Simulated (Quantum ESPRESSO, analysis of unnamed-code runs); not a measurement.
**V_O in MgO (Fm-3m): configuration coordinates (+2/+1) (Quantum ESPRESSO)**

How strongly does a change of charge (+2/+1) at V_O couple to the lattice of MgO (Fm-3m)? Model: a cell of 54 host atoms with 1 O taken out.

Program: Quantum ESPRESSO 7.5. Level of theory: Quantum ESPRESSO plane-wave DFT, PBEsol, GBRV 1.5 PBEsol potentials; two charge states of a defect supercell and the line between their minima. Results are calculated unless marked as measured.

## Step 1: The structure

The cell holds 53 atoms: 27 Mg and 26 O. Cell: a = 8.941 Å, b = 8.941 Å, c = 8.941 Å, α = 60.0°, β = 60.0°, γ = 60.0°. It derives from MgO. Nearest the centre at fractional (0.500, 0.500, 0.500): Mg34 at 2.08 Å, Mg44 at 2.10 Å, Mg46 at 2.11 Å, Mg32 at 2.11 Å, Mg50 at 2.11 Å, Mg28 at 2.11 Å, O33 at 2.95 Å, O16 at 2.95 Å. The cell carries charge +2.

The host's cell was relaxed beforehand at this level; the supercell's shortest repeat is 8.9 Å, and it is sampled at the zone centre.

## Step 2: Relaxation at charge +2

Each charge is relaxed from slightly displaced atoms, without symmetry and at a held total moment; a net charge is offset by a uniform background.

Contents of pw.in:

```
&CONTROL
  calculation = 'relax'
  prefix = 'pwscf'
  outdir = './tmp'
  pseudo_dir = './pseudo'
  tprnfor = .true.
  disk_io = 'low'
  nstep = 90
  forc_conv_thr = 0.00047
  etot_conv_thr = 0.0001
/
&SYSTEM
  ibrav = 0
  nat = 53
  ntyp = 2
  ecutwfc = 45
  ecutrho = 360
  nbnd = 220
  occupations = 'smearing'
  smearing = 'fd'
  degauss = 0.00073499
  tot_charge = 2
  nosym = .true.
/
&ELECTRONS
  conv_thr = 5d-08
  electron_maxstep = 100
  mixing_beta = 0.5
/
&IONS
  ion_dynamics = 'bfgs'
/
ATOMIC_SPECIES
Mg    24.3050 mg_pbesol_v1.4.uspp.F.UPF
O     15.9990 o_pbesol_v1.2.uspp.F.UPF
CELL_PARAMETERS angstrom
   0.0000000000    6.3223203595    6.3223203595
   6.3223203595    0.0000000000    6.3223203595
   6.3223203595    6.3223203595    0.0000000000
ATOMIC_POSITIONS crystal
Mg     0.0000277321   -0.0006781370    0.0006810556
O      0.1660074243    0.1649731813    0.1662471814
Mg     0.0009346234   -0.0021024063    0.3355784331
O      0.1684071716    0.1657728928    0.4994216682
Mg    -0.0012635402    0.0011941389    0.6657226280
O      0.1637043838    0.1685432348    0.8331064045
Mg    -0.0014591755    0.3304229066   -0.0016003129
O      0.1657638047    0.5015464493    0.1645624527
Mg    -0.0033932657    0.3307554692    0.3362830967
O      0.1673825837    0.4995529138    0.4991690122
Mg     0.0000876222    0.3309241290    0.6654455525
O      0.1679267276    0.4968240254    0.8345903039
Mg     0.0003953981    0.6648866493    0.0017028581
O      0.1670058790    0.8331454462    0.1665895357
Mg     0.0031555102    0.6667350285    0.3303584694
O      0.1696630524    0.8306201206    0.4990425398
Mg     0.0040382484    0.6644369150    0.6673744999
O      0.1688618592    0.8325063638    0.8313149340
Mg     0.3342884910   -0.0011129732    0.0006650788
O      0.5001134229    0.1649502036    0.1699662057
Mg     0.3326937211    0.0009415625    0.3328737267
O      0.5004883851    0.1657127974    0.4981371948
Mg     0.3320556343   -0.0018624324    0.6706614583
O      0.4993465129    0.1625930449    0.8355216290
Mg     0.3352585338    0.3343904595   -0.0021560183
O      0.4983567822    0.5007687543    0.1675335553
Mg     0.3349297012    0.3307214563    0.3353516101
Mg     0.3339685815    0.3324115516    0.6668679525
O      0.4988987773    0.5010738875    0.8317913798
Mg     0.3360176297    0.6655318533    0.0000823962
O      0.5004183453    0.8321086316    0.1678340865
Mg     0.3327708695    0.6686132324    0.3338829865
O      0.4999399380    0.8293880523    0.5008825766
Mg     0.3343190369    0.6635458429    0.6649585775
O      0.5014816324    0.8298783989    0.8371774907
Mg     0.6682353480   -0.0003989843   -0.0010813509
O      0.8341316226    0.1675350036    0.1653797981
Mg     0.6647297614    0.0017490439    0.3328177945
O      0.8323488067    0.1682676737    0.4984827127
Mg     0.6690662237   -0.0019422584    0.6665733833
O      0.8323855666    0.1673330261    0.8328788577
Mg     0.6681248085    0.3327360459   -0.0041424588
O      0.8347913571    0.4943992809    0.1672172611
Mg     0.6656900737    0.3361581190    0.3323039451
O      0.8328367150    0.5034602821    0.4968504058
Mg     0.6645534058    0.3347967151    0.6686238024
O      0.8336694062    0.5022703754    0.8306836661
Mg     0.6663088927    0.6651423079    0.0002363223
O      0.8340515237    0.8355975986    0.1629170138
Mg     0.6680111103    0.6653538363    0.3342805838
O      0.8331049606    0.8322325318    0.4994532968
Mg     0.6658562668    0.6667654882    0.6665867284
O      0.8359737243    0.8346172711    0.8287786628
K_POINTS gamma
```

The run is started by

```
OMP_NUM_THREADS=1 mpirun -n 4 pw.x -in pw.in > pw.out
```

The log of the run:

```text
[shortened: banners, details of potentials and solvers, and blank lines are left out]
     gamma-point specific algorithms are used
     one sub-group per band group will be used
     scalapack distributed-memory algorithm (size of sub-group:  2*  2 procs)
     bravais-lattice index     =            0
     lattice parameter (alat)  =      16.8963  a.u.
     unit-cell volume          =    3410.7987 (a.u.)^3
     number of atoms/cell      =           53
     number of atomic types    =            2
     number of electrons       =       424.00
     number of Kohn-Sham states=          220
     kinetic-energy cutoff     =      45.0000  Ry
     charge density cutoff     =     360.0000  Ry
     scf convergence threshold =      5.0E-08
     mixing beta               =       0.5000
     number of iterations used =            8  plain     mixing
     energy convergence thresh.=      1.0E-04
     force convergence thresh. =      4.7E-04
     Exchange-correlation= SLA  PW   PSX  PSC
                           (   1   4  10   8   0   0   0)
     nstep                     =           90
     crystal axes: (cart. coord. in units of alat)
               a(1) = (   0.000000   0.707107   0.707107 )
               a(2) = (   0.707107   0.000000   0.707107 )
               a(3) = (   0.707107   0.707107   0.000000 )
     PseudoPot. # 1 for Mg read from file:
     mg_pbesol_v1.4.uspp.F.UPF
     Pseudo is Ultrasoft, Zval = 10.0
[...]
PseudoPot. # 2 for O  read from file:
     o_pbesol_v1.2.uspp.F.UPF
     Pseudo is Ultrasoft + core correction, Zval =  6.0
[...]
atomic species   valence    mass     pseudopotential
     Mg               10.00    24.30500     Mg( 1.00)
     O                 6.00    15.99900     O ( 1.00)
     No symmetry found
     site n.     atom                  positions (alat units)
         1        Mg     tau(   1) = (   0.0000021   0.0005012  -0.0004599  )
         2        O      tau(   2) = (   0.2342082   0.2349395   0.2340386  )
         3        Mg     tau(   3) = (   0.2358032   0.2379507  -0.0008257  )
         4        O      tau(   4) = (   0.4703636   0.4722263   0.2363010  )
[...]
number of k points=     1  Fermi-Dirac smearing, width (Ry)=  0.0007
                       cart. coord. in units 2pi/alat
        k(    1) = (   0.0000000   0.0000000   0.0000000), wk =   2.0000000
     Dense  grid:   196575 G-vectors     FFT dimensions: ( 108, 108, 108)
     Smooth grid:    69672 G-vectors     FFT dimensions: (  75,  75,  75)
     Check: negative core charge=   -0.000002
     starting charge     417.8938, renormalised to     424.0000
     Self-consistent Calculation
     iteration #  1     ecut=    45.00 Ry     beta= 0.50
     total energy              =   -4220.56185222 Ry
     estimated scf accuracy    <      10.39189297 Ry
     iteration #  2     ecut=    45.00 Ry     beta= 0.50
     total energy              =   -4223.25513480 Ry
     estimated scf accuracy    <       3.68576624 Ry
     iteration #  3     ecut=    45.00 Ry     beta= 0.50
     total energy              =   -4223.85230091 Ry
     estimated scf accuracy    <       0.53534371 Ry
[...]
[... 71 further cycles ...]
[...]
estimated scf accuracy    <       0.00000010 Ry
     iteration #  4     ecut=    45.00 Ry     beta= 0.50
     total energy              =   -4224.05837692 Ry
     estimated scf accuracy    <       0.00000001 Ry
     iteration #  5     ecut=    45.00 Ry     beta= 0.50
     total energy              =   -4224.05837692 Ry
     estimated scf accuracy    <          6.8E-10 Ry
     iteration #  6     ecut=    45.00 Ry     beta= 0.50
     End of self-consistent calculation
          k = 0.0000 0.0000 0.0000 (  8631 PWs)   bands (ev):
   -64.5390 -64.5383 -64.5372 -64.5366 -64.5363 -64.5350 -64.2987 -64.2967
   -64.2962 -64.2960 -64.2953 -64.2949 -64.2944 -64.2940 -64.2932 -64.2926
   -64.2921 -64.2916 -64.1044 -64.1042 -64.1017 -64.1013 -64.1013 -64.1012
   -64.1011 -64.1007 -63.8516 -31.5929 -31.5876 -31.5860 -31.5850 -31.5833
[...]
the Fermi energy is     8.9505 ev
!    total energy              =   -4224.05837692 Ry
     estimated scf accuracy    <          7.6E-11 Ry
     smearing contrib. (-TS)   =       0.00000000 Ry
     internal energy E=F+TS    =   -4224.05837692 Ry
     The total energy is F=E-TS. E is the sum of the following terms:
     one-electron contribution =   -2424.06551530 Ry
     hartree contribution      =    1331.04496596 Ry
     xc contribution           =    -641.64391428 Ry
     ewald contribution        =   -2489.39391330 Ry
     convergence has been achieved in   6 iterations
     Forces acting on atoms (cartesian axes, Ry/au):
     atom    1 type  1   force =    -0.00006505    0.00017949   -0.00005887
     atom    2 type  2   force =    -0.00021578    0.00002398    0.00011242
     atom    3 type  1   force =     0.00015636    0.00025708   -0.00000291
     atom    4 type  2   force =     0.00002932    0.00000462   -0.00000789
[...]
Total force =     0.002690     Total SCF correction =     0.000026
     Energy error            =      2.3E-05 Ry
     Gradient error          =      5.7E-04 Ry/Bohr
     number of scf cycles    =  11
     number of bfgs steps    =  10
     energy             old  =   -4224.0583536036 Ry
     energy             new  =   -4224.0583769193 Ry
     CASE: energy            _new < energy            _old
     new trust radius        =       0.0031152862 bohr
     new conv_thr            =       0.0000000005 Ry
ATOMIC_POSITIONS (crystal)
Mg               0.0002990741       -0.0005904152       -0.0003075452
O                0.1664805682        0.1656601621        0.1661455370
Mg               0.0002411219       -0.0005254932        0.3320195474
O                0.1665165518        0.1656631318        0.5009143048
[...]
Check: negative core charge=   -0.000002
     Self-consistent Calculation
     iteration #  1     ecut=    45.00 Ry     beta= 0.50
     total energy              =   -4224.05838922 Ry
     estimated scf accuracy    <       0.00000741 Ry
     iteration #  2     ecut=    45.00 Ry     beta= 0.50
     total energy              =   -4224.05839001 Ry
     estimated scf accuracy    <       0.00000076 Ry
     iteration #  3     ecut=    45.00 Ry     beta= 0.50
     total energy              =   -4224.05839010 Ry
     estimated scf accuracy    <       0.00000011 Ry
     iteration #  4     ecut=    45.00 Ry     beta= 0.50
     total energy              =   -4224.05839012 Ry
     estimated scf accuracy    <       0.00000002 Ry
     iteration #  5     ecut=    45.00 Ry     beta= 0.50
     total energy              =   -4224.05839012 Ry
     estimated scf accuracy    <          2.2E-09 Ry
     iteration #  6     ecut=    45.00 Ry     beta= 0.50
     End of self-consistent calculation
          k = 0.0000 0.0000 0.0000 (  8631 PWs)   bands (ev):
   -64.5361 -64.5352 -64.5349 -64.5345 -64.5337 -64.5334 -64.2985 -64.2962
   -64.2957 -64.2956 -64.2953 -64.2951 -64.2949 -64.2940 -64.2935 -64.2926
   -64.2925 -64.2920 -64.1066 -64.1066 -64.1038 -64.1037 -64.1035 -64.1035
   -64.1034 -64.1032 -63.8489 -31.5905 -31.5841 -31.5839 -31.5836 -31.5803
[...]
the Fermi energy is     8.9492 ev
!    total energy              =   -4224.05839012 Ry
     estimated scf accuracy    <          1.3E-10 Ry
     smearing contrib. (-TS)   =       0.00000000 Ry
     internal energy E=F+TS    =   -4224.05839012 Ry
     The total energy is F=E-TS. E is the sum of the following terms:
     one-electron contribution =   -2423.97399150 Ry
     hartree contribution      =    1330.99913213 Ry
     xc contribution           =    -641.64342803 Ry
     ewald contribution        =   -2489.44010272 Ry
     convergence has been achieved in   6 iterations
     Forces acting on atoms (cartesian axes, Ry/au):
     atom    1 type  1   force =    -0.00004294    0.00006655   -0.00007064
     atom    2 type  2   force =    -0.00004043    0.00015345    0.00019627
     atom    3 type  1   force =     0.00005853    0.00022965   -0.00008327
     atom    4 type  2   force =    -0.00017334   -0.00013356    0.00015421
[...]
Total force =     0.001689     Total SCF correction =     0.000020
     Energy error            =      1.3E-05 Ry
     Gradient error          =      3.6E-04 Ry/Bohr
     bfgs converged in  12 scf cycles and  11 bfgs steps
     (criteria: energy <  1.0E-04 Ry, force <  4.7E-04 Ry/Bohr)
     End of BFGS Geometry Optimization
     Final energy             =   -4224.0583901183 Ry
Begin final coordinates
ATOMIC_POSITIONS (crystal)
Mg               0.0002990741       -0.0005904152       -0.0003075452
O                0.1664805682        0.1656601621        0.1661455370
Mg               0.0002411219       -0.0005254932        0.3320195474
O                0.1665165518        0.1656631318        0.5009143048
[...]
End final coordinates
   JOB DONE.
```

Elapsed: 4.4 min, on 4 MPI ranks of Arm Neoverse V2, shared host; peak memory 1.4 GiB; 18 min of CPU time.

Relaxation path:

```
step  energy less that of the first step (eV)
   0                                   0.0000
   1                                  -1.3102
   2                                  -2.1443
   3                                  -2.4118
   4                                  -2.4619
   5                                  -2.4855
   6                                  -2.4874
   7                                  -2.4889
   8                                  -2.4896
   9                                  -2.4899
  10                                  -2.4903
  11                                  -2.4904
```

The atoms that moved most (Å):

```
atom      dx      dy      dz  length
Mg34   0.211   0.006   0.011   0.211
Mg44  -0.203   0.012  -0.014   0.204
Mg46  -0.027   0.187   0.002   0.189
Mg28  -0.001  -0.004  -0.187   0.187
Mg32  -0.021  -0.185  -0.011   0.186
Mg50  -0.004  -0.014   0.185   0.185
 O24   0.006  -0.051   0.069   0.086
 O43   0.068  -0.013  -0.017   0.071
```

Levels next to the filling edge at the end (bands from 1, the run's own zero):

```
spin  band  energy (eV)  filled by count
both   208        7.227              yes
both   209        7.227              yes
both   210        7.592              yes
both   211        7.592              yes
both   212        7.593              yes
both   213        9.768               no
both   214       12.846               no
both   215       14.631               no
both   216       14.632               no
both   217       14.633               no
```

From the first step to the last the energy fell by 2.490 eV, and the largest move was 0.21 Å (Mg34).

(Part 1 of 2 ends here.)

[Logs are printed without paths, hosts, clocks, repeated set-up lines and the standing remarks that a program may print on its own settings, such as how far it seeks lower states.]

[Hosts, paths, dates, database ids (printed as entryN), source tags and the programs' standing remarks are cut or masked in the printed files.]
